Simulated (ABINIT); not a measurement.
## Beyond one shot: GaS (P6_3/mmc)

How far does self-consistency move the gap of GaS (P6_3/mmc)?

Calculated with ABINIT 10.8.3; PBE and many-body steps on it, plane waves.

**Experimental background.**

- Gap 3.05 eV: direct gap; 77 K; bulk crystal (earlier work) (quoted in “Vapor-liquid-solid growth of highly-mismatched semiconductor nanowires with high-fidelity van der Waals layer stacking”, 2022, arxiv:2211.03366).

- Gap 2.58 eV: indirect gap from Tauc plot; optical absorption, Tauc plot; 300 K; bulk crystal (layered crystal grown by chemical vapour transport with I2) (“Photoelectric Properties of GaS1−xSex (0 ≤ x ≤ 1) Layered Crystals”, 2024, pmc:11054839).

- Gap 2.52 eV: optical gap from photocurrent edge; photoconductivity spectroscopy; bulk crystal (thick flake, 300-350 nm, on Au electrodes) (“Growth and Liquid-Phase Exfoliation of GaSe1−xSx Crystals”, 2022, pmc:9605154).

### 1. The structure

Symmetry: P6_3/mmc, No. 194, hexagonal system. The conventional cell has a = 3.585 Å, b = 3.585 Å, c = 15.500 Å, α = 90.00°, β = 90.00°, γ = 120.00°. Nearest to Ga lie 3 S at 2.34 Å and 1 Ga at 2.48 Å. Nearest to S lie 3 Ga at 2.34 Å. Farther neighbours and most contacts between anions are not listed.

The cell and positions come from the Crystallography Open Database and are kept as given unless a step says otherwise.

### 2. Empty states on the mesh, 3×3×1 mesh, 290 bands

This step: ABINIT 10.8.3; DFT, PBE, plane waves, norm-conserving pseudopotentials.

The sums over transitions need many empty states on a uniform mesh; this step solves for them.

File run.abi:

```
acell 3*1.0 Angstrom
rprim 
  3.585000000019 -0.000000000004 0.000000000000
  -1.792500000006 3.104701072586 0.000000000000
  0.000000000000 0.000000000000 15.500000000000
ntypat 2
znucl 31 16
natom 8
typat 1 1 1 1 2 2 2 2
xred 
  0.333333333333 0.666666666667 0.170000000000
  0.666666666667 0.333333333333 0.670000000000
  0.333333333333 0.666666666667 0.330000000000
  0.666666666667 0.333333333333 0.830000000000
  0.333333333333 0.666666666667 0.600000000000
  0.666666666667 0.333333333333 0.100000000000
  0.333333333333 0.666666666667 0.900000000000
  0.666666666667 0.333333333333 0.400000000000
pp_dirpath "pseudos"
pseudos "Ga.upf, S.upf"
ecut 45
ngkpt 3 3 1
nshiftk 1
shiftk 0 0 0
kptopt 1
chksymbreak 0
iscf -2
irdden 1
istwfk *1
nband 290
nbdbuf 26
tolwfr 1e-09
nstep 60
prtvol 0
indata_prefix "in"
outdata_prefix "out"
tmpdata_prefix "tmp"
```

Started as:

```
> OMP_NUM_THREADS=1 mpirun -n 8 abinit run.abi > log
```

Numbers of over 12 decimals in the logs are rounded to 6 here.

Output:

```text
.Version 10.8.3 of ABINIT. v10.8.2 released Aug 2026.

 Symmetries : space group P6_3/m m c (#194); Bravais hP (primitive hexag.)
[... echo of the input left out ...]
== DATASET  1 ==================================================================
-   mpi_nproc: 8, omp_nthreads: 1 (-1 if OMP is not activated)
-    --> not optimal distribution: autoparal keyword recommended in input file <--

--- !DatasetInfo
iteration_state: {dtset: 1, }
dimensions: {natom: 8, nkpt: 3, mband: 290, nsppol: 1, nspinor: 1, nspden: 1, mpw: 16842, }
cutoff_energies: {ecut:  45.0, pawecutdg:  -1.0, }
[...]
2.31778    2.33272    2.33273    2.34232    2.35714    2.37625    2.37766    2.38245
   2.38248    2.38375    2.38806    2.38810    2.40432    2.41116    2.43170    2.43396
   2.44035    2.44578
 prteigrs : prtvol=0 or 1, do not print more k-points.

== END DATASET(S) ==============================================================
================================================================================

 -outvars: echo values of variables after computation  --------
            nband         290
             nkpt           3
          spgroup         194
 [... the other variables as echoed above ...]

 Calculation completed.
```

It took 8.1 min on 8 MPI ranks of Intel Xeon Platinum 8259CL at 2.50GHz (Skylake/Cascade Lake), shared host; peak memory 1.1 GiB.

This step gave:

* gap: 1.644 eV
* k of the valence top: 0, 0, 0
* k of the conduction bottom: 0, 0, 0
* least direct gap: 1.644 eV
* k points computed: 3
* lowest point of the top converged band, above the valence top: 57.6305 eV

On this mesh the gap is 1.644 eV.

The density comes from a self-consistent run that is not shown.

### 3. Screening, 3×3×1 mesh, 264 bands, screening to 130.6 eV

The RPA dielectric matrix is built and inverted for each q.

This step: RPA screening on PBE, plane waves, norm-conserving pseudopotentials.

run.abi: that of step 2 with these lines changed.

```diff
@@ -26,10 +26,11 @@
 chksymbreak 0
-iscf -2
-irdden 1
 istwfk *1
-nband 290
-nbdbuf 26
-tolwfr 1e-09
-nstep 60
-prtvol 0
+occopt 1
+irdwfk 1
+optdriver 3
+nband 264
+ecuteps 4.8
+inclvkb 2
+awtr 1
+symchi 1
 indata_prefix "in"
```

Output:

```text
.Version 10.8.3 of ABINIT. v10.8.2 released Aug 2026.

 Symmetries : space group P6_3/m m c (#194); Bravais hP (primitive hexag.)
[... echo of the input left out ...]
== DATASET  1 ==================================================================
-   mpi_nproc: 8, omp_nthreads: 1 (-1 if OMP is not activated)

--- !DatasetInfo
iteration_state: {dtset: 1, }
dimensions: {natom: 8, nkpt: 3, mband: 264, nsppol: 1, nspinor: 1, nspden: 1, mpw: 16842, }
cutoff_energies: {ecut:  45.0, pawecutdg:  -1.0, }
electrons: {nelect:   1.08000000E+02, charge:   0.00000000E+00, occopt:   1.00000000E+00, tsmear:   1.00000000E-02, }

 SCREENING: Calculation of the susceptibility and dielectric matrices

 Based on a program developped by R.W. Godby, V. Olevano, G. Onida, and L. Reining.
 Incorporated in ABINIT by V. Olevano, G.-M. Rignanese, and M. Torrent.
.Using double precision arithmetic ; gwpc =  8

[... cell and pseudopotentials left out ...]
--------------------------------------------------------------------------------

 ==== K-mesh for the wavefunctions ====
 Number of points in the irreducible wedge :     3
[... list of points left out ...]
 Together with 24 symmetry operations and time-reversal symmetry
 yields     9 points in the full Brillouin Zone.

 ==== Q-mesh for the screening function ====
 Number of points in the irreducible wedge :     3
[... list of points left out ...]
 Together with 24 symmetry operations and time-reversal symmetry
 yields     9 points in the full Brillouin Zone.

 setmesh: FFT mesh size selected  =    24x   24x  120
          total number of points  =        69120

 vcoul_init : cutoff-mode = AUXILIARY_FUNCTION
 q-points for optical limit:   1
     1)      0.000010    0.000020    0.000030

- screening: taking advantage of time-reversal symmetry
- Maximum band index for partially occupied states nbvw = 54
- Remaining bands to be divided among processors   nbcw = 210
- Number of bands treated by each node ~26

 Number of electrons calculated from density =  108.0000; Expected =  108.0000
 average of density, n =  0.092766
 r_s =    1.3704
 omega_plasma =   29.3798 [eV]

 calculating chi0 at frequencies [eV] :
  1    0.000000E+00    0.000000E+00
  2    0.000000E+00    2.937980E+01

--------------------------------------------------------------------------------
  q-point number  1        q = ( 0.000000, 0.000000, 0.000000) [r.l.u.]
--------------------------------------------------------------------------------
[... chi0 elements left out ...]
 For q-point:  0.000010 0.000020 0.000030
  dielectric constant =   9.6379
  dielectric constant without local fields =  11.0506

  Average fulfillment of the sum rule on Im[epsilon] for q-point    1 :     41.23  [%]
[... wings left out ...]
  q-point number  2        q = ( 0.333333, 0.000000, 0.000000) [r.l.u.]
--------------------------------------------------------------------------------
[... chi0 elements left out ...]
  Average fulfillment of the sum rule on Im[epsilon] for q-point    2 :     39.21  [%]

 [... 1 further q-points ...]
```

It took 3 min on 8 MPI ranks; peak memory 4.7 GiB.

Numbers from this step:

| Property | Result |
| --- | --- |
| ε∞ with local fields, on this mesh, along the program's q direction | 9.638 |
| the same without local fields | 11.05 |
| plasma frequency | 29.38 eV |
| plane waves in the screening matrix | 587 |

Local fields lower ε∞ by 13 %. On a Γ-centred mesh this coarse the value itself is usually too large, while a short band sum pulls it down.

### 4. G0W0

The self-energy is evaluated for the states that the input lists, and the levels follow from it, in one-shot runs by the linearised quasiparticle equation.

This step: G0W0 on PBE, plane waves, norm-conserving pseudopotentials.

run.abi: that of step 3 with these lines changed.

```diff
@@ -29,8 +29,15 @@
 irdwfk 1
-optdriver 3
+optdriver 4
 nband 264
+gwcalctyp 0
+ecutsigx 45
+symsigma 1
+nkptgw 1
+kptgw 
+  0.0000000000 0.0000000000 0.0000000000
+bdgw 
+  52 56
 ecuteps 4.8
-inclvkb 2
-awtr 1
-symchi 1
+irdscr 1
+ppmodel 1
 indata_prefix "in"
```

Output:

```text
.Version 10.8.3 of ABINIT. v10.8.2 released Aug 2026.

 Symmetries : space group P6_3/m m c (#194); Bravais hP (primitive hexag.)
[... echo of the input left out ...]
== DATASET  1 ==================================================================
-   mpi_nproc: 8, omp_nthreads: 1 (-1 if OMP is not activated)

--- !DatasetInfo
iteration_state: {dtset: 1, }
dimensions: {natom: 8, nkpt: 3, mband: 264, nsppol: 1, nspinor: 1, nspden: 1, mpw: 16842, }
cutoff_energies: {ecut:  45.0, pawecutdg:  -1.0, }
electrons: {nelect:   1.08000000E+02, charge:   0.00000000E+00, occopt:   1.00000000E+00, tsmear:   1.00000000E-02, }

 SIGMA: Calculation of the GW corrections

 Based on a program developped by R.W. Godby, V. Olevano, G. Onida, and L. Reining.
 Incorporated in ABINIT by V. Olevano, G.-M. Rignanese, and M. Torrent.
.Using double precision arithmetic ; gwpc =  8

[... cell and pseudopotentials left out ...]
--------------------------------------------------------------------------------

 ==== K-mesh for the wavefunctions ====
 Number of points in the irreducible wedge :     3
[... list of points left out ...]
 Together with 24 symmetry operations and time-reversal symmetry
 yields     9 points in the full Brillouin Zone.

 ==== Q-mesh for screening function ====
 Number of points in the irreducible wedge :     3
[... list of points left out ...]
 Together with 24 symmetry operations and time-reversal symmetry
 yields     9 points in the full Brillouin Zone.

 vcoul_init : cutoff-mode = AUXILIARY_FUNCTION
 q-points for optical limit:   1
     1)      0.000010    0.000020    0.000030
 setmesh: FFT mesh size selected  =    36x   36x  180
          total number of points  =       233280

 Number of electrons calculated from density =  108.0000; Expected =  108.0000
 average of density, n =  0.092766
 r_s =    1.3704
 omega_plasma =   29.3798 [eV]

 === KS Band Gaps ===
  >>>> For spin  1
   Minimum direct gap =   1.6435 [eV], located at k-point      :   0.0000  0.0000  0.0000
   Fundamental gap    =   1.6435 [eV], Top of valence bands at :   0.0000  0.0000  0.0000
                                       Bottom of conduction at :   0.0000  0.0000  0.0000
 SIGMA fundamental parameters:
 PLASMON POLE MODEL  1
 number of plane-waves for SigmaX                16751
 number of plane-waves for SigmaC and W            587
 number of plane-waves for wavefunctions         16751
 number of bands                                   264
 number of independent spin polarizations            1
 number of spinorial components                      1
 number of k-points in IBZ                           3
 number of q-points in IBZ                           3
 number of symmetry operations                      24
 number of k-points in BZ                            9
 number of q-points in BZ                            9
 number of frequencies for dSigma/dE                 9
 frequency step for dSigma/dE [eV]                0.25
 number of omega for Sigma on real axis              0
 max omega for Sigma on real axis  [eV]           0.00
 zcut for avoiding poles [eV]                     0.10

 EPSILON^-1 parameters (SCR file):
 dimension of the eps^-1 matrix on file            587
 dimension of the eps^-1 matrix used               587
 number of plane-waves for wavefunctions         16751
 number of bands                                   264
 number of q-points in IBZ                           3
 number of frequencies                               2
 number of real frequencies                          1
 number of imag frequencies                          1

 matrix elements of self-energy operator (all in [eV])

 Perturbative Calculation

--- !SelfEnergy_ee
iteration_state: {dtset: 1, }
kpoint     : [   0.000,    0.000,    0.000, ]
spin       : 1
KS_gap     :    1.644
QP_gap     :    2.742
Delta_QP_KS:    1.099
data: !SigmaeeData |
     Band     E0 <VxcDFT>   SigX SigC(E0)      Z dSigC/dE  Sig(E)    E-E0       E
       52   3.102 -14.314 -17.624   2.447   0.776  -0.289 -14.984  -0.669   2.433
       53   3.102 -14.314 -17.624   2.447   0.776  -0.289 -14.984  -0.669   2.433
       54   4.527 -13.446 -15.736   1.539   0.783  -0.276 -14.034  -0.588   3.938
       55   6.170 -12.608  -8.033  -3.934   0.797  -0.255 -12.097   0.510   6.681
       56   6.872 -12.992  -8.247  -4.022   0.791  -0.264 -12.420   0.572   7.444

== END DATASET(S) ==============================================================
================================================================================

 -outvars: echo values of variables after computation  --------
           etotal      0.0000000000E+00
            nband         264
             nkpt           3
          spgroup         194
 [... the other variables as echoed above ...]

 Calculation completed.
```

It took 24 s on 8 MPI ranks; peak memory 2.8 GiB.

This step gave:

```yaml
g0w0_gap_on_the_points_computed: 2.743 eV
starting_gap_on_the_mesh: 1.644 eV
k_of_the_valence_top: 0, 0, 0
k_of_the_conduction_bottom: 0, 0, 0
z_at_the_valence_top: 0.783
z_at_the_conduction_bottom: 0.797
least_direct_g0w0_gap_on_the_computed_points: 2.743 eV
```

The gap on the mesh goes from 1.64 eV to 2.74 eV, a correction of +1.10 eV.

### 5. evGW0, cycle 1

This step: evGW0 on PBE, plane waves, norm-conserving pseudopotentials.

run.abi: that of step 4 with these lines changed.

```diff
@@ -31,10 +31,14 @@
 nband 264
-gwcalctyp 0
+gwcalctyp 10
 ecutsigx 45
 symsigma 1
-nkptgw 1
+nkptgw 3
 kptgw 
   0.0000000000 0.0000000000 0.0000000000
+  0.3333333333 0.0000000000 0.0000000000
+  0.3333333333 0.3333333333 0.0000000000
 bdgw 
-  52 56
+  41 60
+  41 60
+  41 60
 ecuteps 4.8
```

Output:

```text
.Version 10.8.3 of ABINIT. v10.8.2 released Aug 2026.

 Symmetries : space group P6_3/m m c (#194); Bravais hP (primitive hexag.)
[... echo of the input left out ...]
== DATASET  1 ==================================================================
-   mpi_nproc: 8, omp_nthreads: 1 (-1 if OMP is not activated)

--- !DatasetInfo
iteration_state: {dtset: 1, }
dimensions: {natom: 8, nkpt: 3, mband: 264, nsppol: 1, nspinor: 1, nspden: 1, mpw: 16842, }
cutoff_energies: {ecut:  45.0, pawecutdg:  -1.0, }
electrons: {nelect:   1.08000000E+02, charge:   0.00000000E+00, occopt:   1.00000000E+00, tsmear:   1.00000000E-02, }

 SIGMA: Calculation of the GW corrections

 Based on a program developped by R.W. Godby, V. Olevano, G. Onida, and L. Reining.
 Incorporated in ABINIT by V. Olevano, G.-M. Rignanese, and M. Torrent.
.Using double precision arithmetic ; gwpc =  8

[... cell and pseudopotentials left out ...]
--------------------------------------------------------------------------------

 ==== K-mesh for the wavefunctions ====
 Number of points in the irreducible wedge :     3
[... list of points left out ...]
 Together with 24 symmetry operations and time-reversal symmetry
 yields     9 points in the full Brillouin Zone.

 ==== Q-mesh for screening function ====
 Number of points in the irreducible wedge :     3
[... list of points left out ...]
 Together with 24 symmetry operations and time-reversal symmetry
 yields     9 points in the full Brillouin Zone.

 vcoul_init : cutoff-mode = AUXILIARY_FUNCTION
 q-points for optical limit:   1
     1)      0.000010    0.000020    0.000030
 setmesh: FFT mesh size selected  =    36x   36x  180
          total number of points  =       233280

 Number of electrons calculated from density =  108.0000; Expected =  108.0000
[...]
--- !SelfEnergy_ee
iteration_state: {dtset: 1, }
kpoint     : [   0.333,    0.000,    0.000, ]
spin       : 1
KS_gap     :    2.931
QP_gap     :    3.867
Delta_QP_KS:    0.935
data: !SigmaeeData |
     Band     E_DFT   <VxcDFT>   E(N-1)  <Hhartree>   SigX  SigC[E(N-1)]    Z     dSigC/dE  Sig[E(N)]  DeltaE  E(N)_pert E(N)_diago
[...]
--- !SelfEnergy_ee
iteration_state: {dtset: 1, }
kpoint     : [   0.333,    0.333,    0.000, ]
spin       : 1
KS_gap     :    3.732
QP_gap     :    4.563
Delta_QP_KS:    0.831
data: !SigmaeeData |
     Band     E_DFT   <VxcDFT>   E(N-1)  <Hhartree>   SigX  SigC[E(N-1)]    Z     dSigC/dE  Sig[E(N)]  DeltaE  E(N)_pert E(N)_diago
[...]
59     8.783   -10.675     8.783    19.458    -6.179    -4.123     0.801    -0.248   -10.376     0.299     9.082     9.156
       60     8.783   -10.675     8.783    19.458    -6.179    -4.123     0.801    -0.248   -10.376     0.299     9.082     9.156

 New Fermi energy :        1.877986E-01 Ha ,    5.110260E+00 eV

 === QP Band Gaps ===
  >>>> For spin  1
   Minimum direct gap =   3.0350 [eV], located at k-point      :   0.0000  0.0000  0.0000
   Fundamental gap    =   2.6691 [eV], Top of valence bands at :   0.0000  0.0000  0.0000
                                       Bottom of conduction at :   0.3333  0.3333  0.0000

 writing QP data on file : out_QPS

 Convergence of QP corrections
 >>>>> For spin  1 <<<<<
.  kptgw no:  1; Maximum DeltaE = (   0.000   0.000) for band index:  3
.  kptgw no:  2; Maximum DeltaE = (   0.000   0.000) for band index:  5
.  kptgw no:  3; Maximum DeltaE = (  -0.691  -0.000) for band index:  5

== END DATASET(S) ==============================================================
================================================================================

 -outvars: echo values of variables after computation  --------
           etotal      0.0000000000E+00
            nband         264
             nkpt           3
          spgroup         194
 [... the other variables as echoed above ...]

 Calculation completed.
```

Wall time 3.6 min (8 MPI ranks); peak memory 5.3 GiB; 28 min of CPU time.

Numbers from this step:

```
quasiparticle gap on the points computed              : 2.669 eV
gap of the density functional on the mesh             : 1.644 eV
k of the valence top                                  : 0, 0, 0
k of the conduction bottom                            : 0.3333, 0.3333, 0
Z at the valence top                                  : 0.783
Z at the conduction bottom                            : 0.808
least direct quasiparticle gap on the computed points : 3.035 eV
```

Against G0W0 in ABINIT (3×3×1 mesh, 264 bands, screening to 130.6 eV, Godby-Needs plasmon pole), the gap moves by −0.074 eV. This first cycle still uses the starting levels; it takes the full correction, at all points of the mesh, and its linearised value is 2.480 eV, which differs from the one-shot value, so the two runs differ in points or set-up as well.

### 6. evGW0, cycle 2

The corrected levels of the last cycle go back in.

run.abi: that of step 5 with these lines changed.

```diff
@@ -46,2 +46,3 @@
 ppmodel 1
+irdqps 1
 indata_prefix "in"
```

Output:

```text
.Version 10.8.3 of ABINIT. v10.8.2 released Aug 2026.

 Symmetries : space group P6_3/m m c (#194); Bravais hP (primitive hexag.)
[... echo of the input left out ...]
== DATASET  1 ==================================================================
-   mpi_nproc: 8, omp_nthreads: 1 (-1 if OMP is not activated)

--- !DatasetInfo
iteration_state: {dtset: 1, }
dimensions: {natom: 8, nkpt: 3, mband: 264, nsppol: 1, nspinor: 1, nspden: 1, mpw: 16842, }
cutoff_energies: {ecut:  45.0, pawecutdg:  -1.0, }
[...]
Convergence of QP corrections
 >>>>> For spin  1 <<<<<
.  kptgw no:  1; Maximum DeltaE = (  -7.865   0.000) for band index:  1
.  kptgw no:  2; Maximum DeltaE = (   0.000   0.000) for band index: 18
.  kptgw no:  3; Maximum DeltaE = (  -0.090  -0.000) for band index: 18

== END DATASET(S) ==============================================================
================================================================================

 -outvars: echo values of variables after computation  --------
           etotal      0.0000000000E+00
            nband         264
             nkpt           3
          spgroup         194
 [... the other variables as echoed above ...]

 Calculation completed.
```

Run time: 3.4 min. Hardware: 8 MPI ranks; peak memory 5.3 GiB.

This step gave:

| Item | Value |
| --- | --- |
| quasiparticle gap on the points computed | 2.57 eV |
| gap of the density functional on the mesh | 1.644 eV |
| k of the valence top | 0, 0, 0 |
| k of the conduction bottom | 0.3333, 0.3333, 0 |
| least direct quasiparticle gap on the computed points | 2.870 eV |

Against the cycle before, the gap moves by −0.099 eV.

(Continued in part 2 of 3.)

[Paths, hosts, dates, memory and timing lines, banners, echoed tables and standing remarks are left out of the program output.]

[Logs are printed without paths, hosts, clocks, repeated set-up lines and the standing remarks that a program may print on its own settings, such as how far it seeks lower states.]

[Runs of the session that timed out or met a known fault of the program may be left out.]

[Hosts, paths, dates, database ids (printed as entryN), source tags and the programs' standing remarks are cut or masked in the printed files.]

[G0W0 gaps are taken among the corrected bands and points alone; a level outside them can change the order at an edge.]

[Where the unnamed code stands beside ABINIT at settings called matched, ABINIT's density can come from a denser mesh and the files from another edition; pairs whose starting gaps differed by over 0.03 eV were left out, so agreement reads better than it is.]
